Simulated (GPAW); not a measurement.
A computed Se K-edge spectrum of one site in a crystal of Se and Ta. Method: GPAW, LDA, excited-electron core hole (neutral cell) in a small cell, dipole transitions, broadening that rises with energy, without spin-orbit coupling.

Energy from the lowest empty level; intensity scaled to a mean of 1 over the first 20 eV:

```tsv
E (eV)	intensity
-2.0	0.01
-1.5	0.05
-1.0	0.13
-0.5	0.27
0.0	0.47
0.5	0.67
1.0	0.82
1.5	0.88
2.0	0.91
2.5	0.96
3.0	1.06
3.5	1.14
4.0	1.16
4.5	1.12
5.0	1.07
5.5	1.04
6.0	1.03
6.5	1.03
7.0	1.03
7.5	1.06
8.0	1.12
8.5	1.20
9.0	1.28
9.5	1.35
10.0	1.39
10.5	1.40
11.0	1.38
11.5	1.31
12.0	1.21
12.5	1.09
13.0	0.97
13.5	0.88
14.0	0.82
14.5	0.80
15.0	0.79
15.5	0.80
16.0	0.81
16.5	0.82
17.0	0.82
17.5	0.81
18.0	0.80
18.5	0.79
19.0	0.78
19.5	0.80
20.0	0.82
20.5	0.86
21.0	0.89
21.5	0.92
22.0	0.93
22.5	0.92
23.0	0.89
23.5	0.86
24.0	0.84
24.5	0.84
25.0	0.84
25.5	0.87
26.0	0.90
26.5	0.93
27.0	0.95
27.5	0.96
28.0	0.96
28.5	0.95
29.0	0.95
29.5	0.96
30.0	0.98
30.5	1.02
31.0	1.05
31.5	1.08
32.0	1.09
```

The database entry behind the starting cell has ideal inner coordinates that were not refined, so it need not match the best structure at ambient conditions.

**Question.** Which coordination does this site have?

A K edge sees empty p states; the first features are Se p mixed into the empty d states of the Ta neighbours, and the broad ones above probably into the cations' higher empty bands. It is atom 2 of TaSe2 (R-3m), with 3 Ta at 2.55 Å (pyramidal, site symmetry 3m). Its main maxima below 30 eV lie at 3.8 eV (1.16), 10.4 eV (1.40), 16.8 eV (0.82) and 22.0 eV (0.93). A near-edge spectrum doesn't fix the structure by itself; it is matched against candidates. The script folds with a Gaussian, whereas the core hole's own line is a Lorentzian, so the onset is too steep and the first peak too high. The primitive cell holds an odd number of electrons, so a spin-paired run has to come out metallic; that is right for a metal, but some such compounds are magnetic or distorted insulators. Lifetime broadening is put in by hand, and intensities beyond about 20 eV depend on it and on the partial waves. The structure is a published determination, not relaxed.

Wall times of the underlying runs (GPAW, LDA, TaSe2, cutoff 430 eV), all on 4 MPI ranks of Intel Xeon Platinum 8559C (Emerald Rapids), shared host:

| run | atoms | k-mesh | spectrum's k-mesh | empty bands | core hole | wall time |
| --- | --- | --- | --- | --- | --- | --- |
| SCF | 3 | 8×8×8 | – | – | – | 68 s |
| core-level spectrum | 12 | 3×3×3 | 4×4×4 | 178 | XCH | 4.3 min |

[Banner, clock and machine lines of the logs are left out without a mark of their own.]

[Logs are printed without paths, hosts, clocks, repeated set-up lines and the standing remarks that a program may print on its own settings, such as how far it seeks lower states.]

[Hosts, paths, dates, database ids (printed as entryN), source tags and the programs' standing remarks are cut or masked in the printed files.]

[Lists of maxima count a maximum above −3 eV only where it reaches 4 % of the highest in the window and stands out from its surroundings by 2 % of it (1.5 % where it reaches 55 %); shoulders and weaker maxima are passed over, and of the rest the first, up to two pre-edge ones and the few strongest are named.]
